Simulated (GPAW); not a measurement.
# Angle-resolved view of monolayer T-PtS2

How far below the vacuum do the levels of monolayer T-PtS2 lie, and where along the normal do they sit? Spin–orbit coupling is left out of the bands unless a step names it.

Calculated with GPAW 26.7.0; DFT, PBEsol, PAW datasets of GPAW, plane waves, scalar-relativistic.

**1. The structure**

The cell holds 3 atoms: 2 S and 1 Pt. Its edges and angles: a = 3.543 Å, b = 3.543 Å, c = 17.288 Å, α = 90.0°, β = 90.0°, γ = 120.0°. It derives from PtS2. How the cell was made: sheets cut from a layered crystal; 1 sheet; biaxial strain (%): 0. Regions: L1, 1 atom (1 S); L2, 1 atom (1 Pt); L3, 1 atom (1 S). Vacuum lies along c.

Coordinates:

```cif
data_structure
_symmetry_space_group_name_H-M 'P 1'
_symmetry_Int_Tables_number 1
_cell_length_a 3.5432
_cell_length_b 3.5432
_cell_length_c 17.2876
_cell_angle_alpha 90.000
_cell_angle_beta 90.000
_cell_angle_gamma 120.000
_cell_volume 187.96
loop_
_atom_site_label
_atom_site_type_symbol
_atom_site_fract_x
_atom_site_fract_y
_atom_site_fract_z
_atom_site_occupancy
S1 S 0.33333 0.66667 0.56616 1
Pt2 Pt 0.00000 0.00000 0.50000 1
S3 S 0.66667 0.33333 0.43384 1
```

**2. Relaxation**

The cut or typed positions aren't at rest, and spectra shift with geometry, so the relaxation comes first.

run.py reads:

```python
import json
import numpy as np
from ase import Atoms
from ase.parallel import paropen
from gpaw import GPAW, PW, FermiDirac, Mixer, MixerDif, setup_paths
from ase.constraints import FixAtoms
from ase.optimize import BFGS

setup_paths.insert(0, '.')
atoms = Atoms(['S', 'Pt', 'S'],
              cell=[[3.5432, 0.0, 0.0], [-1.7716, 3.068501, 0.0], [0.0, 0.0, 17.287615]],
              scaled_positions=[[0.333333, 0.666667, 0.566163], [0.0, 0.0, 0.5], [0.666667, 0.333333, 0.433837]],
              pbc=(True, True, True))
params = dict(mode=PW(420),
              xc='PBEsol',
              kpts={'size': (6, 6, 1), 'gamma': True},
              occupations=FermiDirac(0.02),
              nbands=-8,
              maxiter=200,
              txt='gs.txt',
              mixer=Mixer(0.05, 8, 80))
atoms.calc = calc = GPAW(**params)
opt = BFGS(atoms, trajectory='relax.traj', logfile='relax.log')
done = opt.run(fmax=0.03, steps=45)
atoms.get_potential_energy()
ef = calc.get_fermi_level()
nk, ns = len(calc.get_ibz_k_points()), calc.get_number_of_spins()
out = dict(free=atoms.get_potential_energy(force_consistent=True), ef=ef, nel=calc.get_number_of_electrons(), cell=atoms.cell[:], frac=atoms.get_scaled_positions(wrap=False),
           eig=[[calc.get_eigenvalues(k, s) for k in range(nk)] for s in range(ns)], forces=atoms.get_forces(apply_constraint=False), done=bool(done))
out['v'] = calc.get_electrostatic_potential().mean(axis=(0, 1))
with paropen('out.json', 'w') as f:
    json.dump(out, f, default=lambda a: a.tolist())
```

Command:

```console
> gpaw-setup -f PBEsol S > setup.log
> gpaw-setup -f PBEsol Pt > setup.log
> OMP_NUM_THREADS=1 mpirun -n 2 gpaw python run.py > run.log
```

Numbers of over 12 decimals in the logs are rounded to 6 here.

What it wrote:

```text
__  _  _
 | _ |_)|_||  |
 |__||  | ||/\| - 26.7.0

units:  Angstrom and eV
cores:  2
OpenMP: True

Versions:

Paths:
        _gpaw.cpython-312-x86_64-linux-gnu.so

Git-hashes:

OMP_NUM_THREADS: 1

Environment variables:
  GPAW_CPUPY:          False
  GPAW_DEBUG:          False
  GPAW_MPI_BACKEND:    cgpaw
  GPAW_MPI_OPTIONS:    None
  GPAW_NO_C_EXTENSION: False
  GPAW_NO_GPU_MPI:     False
  GPAW_TRACE:          False
  GPAW_USE_GPUS:       False

Input parameters:
  mode=PW(ecut=420.0),
  kpts=MonkhorstPack(size=(6, 6, 1), gamma=True),
  maxiter=200,
  mixer=Pulay(name='pulay', nmaxold=8, beta=0.05, weight=80, sigma=0.015, g_ss=None),
  nbands=-8,
  occupations=Occupations(name='fermi-dirac', width=0.02, fixmagmom=False),
  xc=XC(name='PBEsol')

Diagonalizing LCAO Hamiltonian
Converting LCAO to pw mode

         S

       Pt   S

Atoms  # Å, Bohr magnetons
|   | symbol |         x |        y |        z |    initial magnetic moments |
|---|--------|-----------|----------|----------|-----------------------------|
| 0 |      S | -0.000002 | 2.045668 | 9.787608 | ( 0.0000,  0.0000,  0.0000) |
| 1 |     Pt |  0.000000 | 0.000000 | 8.643807 | ( 0.0000,  0.0000,  0.0000) |
| 2 |      S |  1.771602 | 1.022833 | 7.500007 | ( 0.0000,  0.0000,  0.0000) |

Unit cell  # Å
| periodic |         x |        y |         z |   lengths |     angles |
|----------|-----------|----------|-----------|-----------|------------|
|      yes |  3.543200 | 0.000000 |  0.000000 |  3.543200 |  90.000000 |
|      yes | -1.771600 | 3.068501 |  0.000000 |  3.543200 |  90.000000 |
|      yes |  0.000000 | 0.000000 | 17.287615 | 17.287615 | 120.000002 |

Number of symmetries: 2
Symmetry operations  # r_c * U_cc + t_c -> r_c
|   | kind |            matrix            |
|---|------|------------------------------|
| 0 |  E   |  1, 0, 0,  0, 1, 0,  0, 0, 1 |
| 1 |  i   | -1, 0, 0,  0,-1, 0,  0, 0,-1 |

BZ-sampling:
  Number of BZ points: 36
  Number of IBZ points: 20

  Monkhorst-Pack size: [6, 6, 1]
  Monkhorst-Pack shift: [0.083333, 0.083333, 0.0]

K-points  # in reciprocal-cell coordinates
|     |                                coordinates |     weight |
|-----|--------------------------------------------|------------|
|   0 | (  0.00000000,   0.00000000,   0.00000000) | 0.02777778 |
|   1 | (  0.00000000,   0.16666667,   0.00000000) | 0.05555556 |
|   2 | (  0.00000000,   0.33333333,   0.00000000) | 0.05555556 |
|   3 | (  0.00000000,   0.50000000,   0.00000000) | 0.02777778 |
|   4 | (  0.16666667,  -0.33333333,   0.00000000) | 0.05555556 |
|   5 | (  0.16666667,  -0.16666667,   0.00000000) | 0.05555556 |
|   6 | (  0.16666667,   0.00000000,   0.00000000) | 0.05555556 |
|   7 | (  0.16666667,   0.16666667,   0.00000000) | 0.05555556 |
|   8 | (  0.16666667,   0.33333333,   0.00000000) | 0.05555556 |
|   9 | (  0.16666667,   0.50000000,   0.00000000) | 0.05555556 |
| ... |                                            |            |
|  19 | (  0.50000000,   0.50000000,   0.00000000) | 0.02777778 |

Plane wave coefficients: 3692
Cutoff: 420.0 eV

Spin-components: 1 (collinear spins)
Bands:           22
Projectors:      16
Spin-degeneracy: 2
Datatype:        complex128

  Storage: CPU
  Wave functions: 25_618_560 bytes (12_809_280 per core)
  Projectors: 26_783_040 bytes (13_391_520 per core)

Parallelization:
  kpt:    2
  domain: 1
  band:   1

Density:
  Valence electrons: 28.0
  Components: 1
  Grid points: [18 18 84]
  Charge: 0.0  # |e|

Potential:
  Grid points: [18 18 84]

species:
  S:
    name:    Sulfur
    Z:       16.0
    valence: 6
    core:    10
    charge:  0.0  # [|e|]
    compensation charges:
      type: gauss
      rc: 0.24  # [Å]
      lmax: 2
    cutoffs:
      filter: 1.77  # [Å]
      core: 1.66  # [Å]
    projectors
    | kind |    occ | energy [eV] | rcut [Å] |
    |------|--------|-------------|----------|
    |   3s |  2.000 |     -17.192 |    0.974 |
    |   3p |  4.000 |      -6.978 |    0.979 |
    |    s |        |      10.020 |    0.974 |
    |    p |        |      20.234 |    0.979 |
    |    d |        |       0.000 |    0.900 |

    Using partial waves for S as LCAO basis

  Pt:
    name:    Platinum
    Z:       78.0
    valence: 16
    core:    62
    charge:  0.0  # [|e|]
    compensation charges:
      type: gauss
      rc: 0.41  # [Å]
      lmax: 2
    cutoffs:
      filter: 2.26  # [Å]
      core: 2.26  # [Å]
    projectors
    | kind |    occ | energy [eV] | rcut [Å] |
    |------|--------|-------------|----------|
    |   6s |  1.000 |      -5.666 |    1.307 |
    |   5p |  6.000 |     -56.073 |    1.371 |
    |   6p |  0.000 |      -0.783 |    1.371 |
    |   5d |  9.000 |      -6.179 |    1.307 |
    |    s |        |      21.545 |    1.307 |
    |    d |        |      21.032 |    1.307 |

    Using partial waves for Pt as LCAO basis

Reference energy: -521915.989661  # eV

eigensolver:
  PPCG
  Converge bands: occupied
  niter=2

density mixing:
  Pulay-Mixer
  Linear mixing parameters: 0.05
  Old densities: 8
  Fourier metric: weight=80, sigma=0.015

occupation numbers:
  Fermi-Dirac:
    width: 0.0200  # eV

poisson solver:
  ecut: 3360.0  # eV

xc functional:
  name: PBEsol with 2 nearest neighbor stencil

Initialization done in: 2.360 s

convergence criteria:
- Maximum [total energy] change in last 3 cyles: 0.0005 eV / valence electron
- Maximum integral of absolute [dens]ity change: 0.0001 electrons / valence electron
- Maximum integral of absolute [eigenst]ate change: 4e-08 eV^2 / valence electron
maximum number of iterations: 200

SCF iterations
|iter     |     time |      energy | eigst |  dens |
|---------|----------|-------------|-------|-------|
|iter:   1|          |  -18.635425 | +0.37 |       |
|iter:   2|          |  -18.125271 | -1.20 | -1.05 |
|iter:   3|          |  -17.203533 | -0.93 | -1.12 |
|iter:   4|          |  -17.159942 | -2.29 | -1.46 |
|iter:   5|          |  -17.093737 | -2.52 | -1.52 |
|iter:   6|          |  -17.097544 | -2.50 | -2.00 |
|iter:   7|          |  -17.081429 | -2.85 | -2.02 |
|iter:   8|          |  -17.081539 | -4.25 | -2.91 |
|iter:   9|          |  -17.081689c| -4.47 | -3.01 |
|iter:  10|          |  -17.081710c| -5.11 | -3.48 |
|iter:  11|          |  -17.081724c| -5.42 | -3.73 |
|iter:  12|          |  -17.081729c| -5.86 | -4.03c|
|iter:  13|          |  -17.081730c| -6.40 | -4.33c|
|iter:  14|          |  -17.081731c| -6.29 | -4.44c|
|iter:  15|          |  -17.081731c| -7.15 | -5.12c|
|iter:  16|          |  -17.081731c| -7.37 | -5.29c|
|iter:  17|          |  -17.081731c| -7.53c| -5.64c|

[...]
|iter:   5|          |  -17.105136c| -4.40 | -3.10 |
|iter:   6|          |  -17.104987c| -4.65 | -3.12 |
|iter:   7|          |  -17.104961c| -5.63 | -3.45 |
|iter:   8|          |  -17.104954c| -6.27 | -3.63 |
|iter:   9|          |  -17.104954c| -7.58c| -4.31c|

Converged in 9 steps
SCF loop duration: 10.556 s (1.173 s/step)
Energy contributions relative to reference atoms: (reference = -521915.989661)

Energy contributions:
  Kinetic:           5.276898
  Coulomb:          -7.121123
  Zero:             -0.454282
  External:          0.000000
  Xc:              -14.806446
  Entropy:          -0.000000
  Spinorbit:         0.000000
  ----------------------------
  Free energy:     -17.104954
  Extrapolated:    -17.104954

dipole moment: (-6.156437, -10.663262, 0.000564)  # |e|*Ang

Fermi level: -1.324
Eigenvalues  # (at kpt = [0.000, 0.000, 0.000])
| band index |      eig [eV] | occ [0-2] |
|------------|---------------|-----------|
[...]
|        ... |               |           |
[...]
Gap: 2.047 eV
Transition (v -> c):
  (s=0, k=4, n=13, [0.17, -0.33, 0.00]) -> (s=0, k=6, n=14, [0.17, 0.00, 0.00])
Direct/indirect transitions are different
Direct gap: 2.114 eV
Transition at: (s=0, k=7, n=13, [0.17, 0.17, 0.00])

Forces  # eV/Ang
|        x |        y |        z |
|----------|----------|----------|
|  0.00002 | -0.00009 |  0.77320 |  # S    0
|  0.00000 |  0.00000 |  0.00000 |  # Pt   1
| -0.00002 |  0.00009 | -0.77320 |  # S    2

Force computation time: 0.103  # s

         S

       Pt
            S

Atoms  # Å, Bohr magnetons
|   | symbol |         x |         y |        z |    initial magnetic moments |
|---|--------|-----------|-----------|----------|-----------------------------|
| 0 |      S | -0.000000 |  2.045661 | 9.860218 | ( 0.0000,  0.0000,  0.0000) |
| 1 |     Pt |  0.000000 | -0.000000 | 8.643807 | ( 0.0000,  0.0000,  0.0000) |
| 2 |      S |  1.771600 |  1.022840 | 7.427397 | ( 0.0000,  0.0000,  0.0000) |

Unit cell  # Å
| periodic |         x |        y |         z |   lengths |     angles |
|----------|-----------|----------|-----------|-----------|------------|
|      yes |  3.543200 | 0.000000 |  0.000000 |  3.543200 |  90.000000 |
|      yes | -1.771600 | 3.068501 |  0.000000 |  3.543200 |  90.000000 |
|      yes |  0.000000 | 0.000000 | 17.287615 | 17.287615 | 120.000002 |

Initialization done in: 0.260 s

convergence criteria:
- Maximum [total energy] change in last 3 cyles: 0.0005 eV / valence electron
- Maximum integral of absolute [dens]ity change: 0.0001 electrons / valence electron
- Maximum integral of absolute [eigenst]ate change: 4e-08 eV^2 / valence electron
maximum number of iterations: 200

SCF iterations
|iter     |     time |      energy | eigst |  dens |
|---------|----------|-------------|-------|-------|
|iter:   1|          |  -17.274237 | -1.52 |       |
|iter:   2|          |  -17.245551 | -3.32 | -1.83 |
|iter:   3|          |  -17.173444 | -2.48 | -1.91 |
|iter:   4|          |  -17.163572 | -3.45 | -2.21 |
|iter:   5|          |  -17.150458 | -3.01 | -2.46 |
|iter:   6|          |  -17.148368 | -3.18 | -2.45 |
|iter:   7|          |  -17.146845c| -3.72 | -2.68 |
|iter:   8|          |  -17.146629c| -4.97 | -2.94 |
|iter:   9|          |  -17.146624c| -5.89 | -3.58 |
|iter:  10|          |  -17.146621c| -6.68 | -3.67 |
|iter:  11|          |  -17.146621c| -7.23 | -4.28c|
|iter:  12|          |  -17.146621c| -7.48c| -4.53c|

Converged in 12 steps
SCF loop duration: 13.754 s (1.146 s/step)
Energy contributions relative to reference atoms: (reference = -521915.989661)

Energy contributions:
  Kinetic:          -1.904388
  Coulomb:          -1.241858
  Zero:             -0.431158
  External:          0.000000
  Xc:              -13.569216
  Entropy:          -0.000000
  Spinorbit:         0.000000
  ----------------------------
  Free energy:     -17.146621
  Extrapolated:    -17.146621

dipole moment: (-6.147688, -10.648107, 0.000055)  # |e|*Ang

Fermi level: -2.136
Eigenvalues  # (at kpt = [0.000, 0.000, 0.000])
| band index |      eig [eV] | occ [0-2] |
|------------|---------------|-----------|
[...]
|        ... |               |           |
[...]
Gap: 2.033 eV
Transition (v -> c):
  (s=0, k=4, n=13, [0.17, -0.33, 0.00]) -> (s=0, k=6, n=14, [0.17, 0.00, 0.00])
Direct/indirect transitions are different
Direct gap: 2.074 eV
Transition at: (s=0, k=6, n=13, [0.17, 0.00, 0.00])

Forces  # eV/Ang
|        x |        y |        z |
|----------|----------|----------|
|  0.00001 | -0.00006 | -0.04308 |  # S    0
|  0.00000 |  0.00000 |  0.00000 |  # Pt   1
| -0.00001 |  0.00006 |  0.04308 |  # S    2

Force computation time: 0.107  # s

         S

       Pt
            S

Atoms  # Å, Bohr magnetons
|   | symbol |         x |         y |        z |    initial magnetic moments |
|---|--------|-----------|-----------|----------|-----------------------------|
| 0 |      S | -0.000000 |  2.045660 | 9.857103 | ( 0.0000,  0.0000,  0.0000) |
| 1 |     Pt |  0.000000 | -0.000000 | 8.643807 | ( 0.0000,  0.0000,  0.0000) |
| 2 |      S |  1.771600 |  1.022841 | 7.430512 | ( 0.0000,  0.0000,  0.0000) |

Unit cell  # Å
| periodic |         x |        y |         z |   lengths |     angles |
|----------|-----------|----------|-----------|-----------|------------|
|      yes |  3.543200 | 0.000000 |  0.000000 |  3.543200 |  90.000000 |
|      yes | -1.771600 | 3.068501 |  0.000000 |  3.543200 |  90.000000 |
|      yes |  0.000000 | 0.000000 | 17.287615 | 17.287615 | 120.000002 |

Initialization done in: 0.296 s

convergence criteria:
- Maximum [total energy] change in last 3 cyles: 0.0005 eV / valence electron
- Maximum integral of absolute [dens]ity change: 0.0001 electrons / valence electron
- Maximum integral of absolute [eigenst]ate change: 4e-08 eV^2 / valence electron
maximum number of iterations: 200

SCF iterations
|iter     |     time |      energy | eigst |  dens |
|---------|----------|-------------|-------|-------|
|iter:   1|          |  -17.147127c| -4.09 |       |
|iter:   2|          |  -17.147043c| -5.88 | -3.10 |
|iter:   3|          |  -17.146832c| -4.97 | -3.18 |
|iter:   4|          |  -17.146802c| -5.99 | -3.49 |
|iter:   5|          |  -17.146766c| -5.66 | -3.75 |
|iter:   6|          |  -17.146756c| -6.02 | -3.74 |
|iter:   7|          |  -17.146756c| -7.67c| -4.14c|

Converged in 7 steps
SCF loop duration: 8.220 s (1.174 s/step)
Energy contributions relative to reference atoms: (reference = -521915.989661)

Energy contributions:
  Kinetic:          -1.573197
  Coulomb:          -1.510831
  Zero:             -0.432398
  External:          0.000000
  Xc:              -13.630330
  Entropy:          -0.000000
  Spinorbit:         0.000000
  ----------------------------
  Free energy:     -17.146756
  Extrapolated:    -17.146756

dipole moment: (-6.148367, -10.649284, -0.001431)  # |e|*Ang

Fermi level: -2.096
Eigenvalues  # (at kpt = [0.000, 0.000, 0.000])
| band index |      eig [eV] | occ [0-2] |
|------------|---------------|-----------|
[...]
|        ... |               |           |
[...]
|         14 |         0.675 |     0.000 |
|         15 |         0.675 |     0.000 |
|         16 |         2.881 |     0.000 |
|         17 |         3.103 |     0.000 |
|         18 |         3.703 |     0.000 |
|         19 |         3.972 |     0.000 |
|         20 |         5.265 |     0.000 |
|         21 |         5.762 |     0.000 |

Gap: 2.035 eV
Transition (v -> c):
  (s=0, k=4, n=13, [0.17, -0.33, 0.00]) -> (s=0, k=6, n=14, [0.17, 0.00, 0.00])
Direct/indirect transitions are different
Direct gap: 2.079 eV
Transition at: (s=0, k=6, n=13, [0.17, 0.00, 0.00])

Forces  # eV/Ang
|        x |        y |        z |
|----------|----------|----------|
|  0.00001 | -0.00004 | -0.02440 |  # S    0
|  0.00000 |  0.00000 |  0.00000 |  # Pt   1
| -0.00001 |  0.00004 |  0.02440 |  # S    2

Force computation time: 0.089  # s
```

Run time: 58 s. Hardware: 2 MPI ranks of Intel Xeon at 2.80GHz (Skylake/Cascade Lake), shared host; 1.9 min of CPU time.

Step by step:

```
step  energy less that of the first step (eV)  largest force (eV/Å)
   1                                   0.0000                0.9512
   2                                  -0.0232                0.7732
   3                                  -0.0649                0.0431
   4                                  -0.0650                0.0244
```

The atoms that moved most (Å):

```
atom     dx     dy      dz  length
  S1  0.000  0.000   0.069   0.069
  S3  0.000  0.000  -0.069   0.069
```

Final coordinates:

```xyz
3
Lattice="3.5432 0.0000 0.0000 -1.7716 3.0685 0.0000 0.0000 0.0000 17.2876" Properties=species:S:1:pos:R:3
S     0.0000    2.0457    9.8571
Pt    0.0000    0.0000    8.6438
S     1.7716    1.0228    7.4305
```

A gap read on the k-mesh alone can miss the band edges.

This step gave:

```yaml
free_energy: -17.15 eV
fermi_energy: -2.096 eV
gap_on_the_k_mesh: 2.035 eV
ionisation_potential_upper_face: 6.353 eV
upper_vacuum_level_less_the_lowest_empty_level_kohn_sham_affinity: 4.318 eV
ionisation_potential_lower_face: 6.353 eV
```

The relaxation ends 22 meV an atom lower, with a reported largest force of 0.024 eV/Å.

(Continued in part 2 of 3.)

[Logs are printed without paths, hosts, clocks, repeated set-up lines and the standing remarks that a program may print on its own settings, such as how far it seeks lower states.]

[Hosts, paths, dates, database ids (printed as entryN), source tags and the programs' standing remarks are cut or masked in the printed files.]

[Maps of the electrostatic potential energy from the unnamed code leave out the sawtooth potential of an applied field or a dipole correction, so their vacuum need not be flat; work functions include it.]
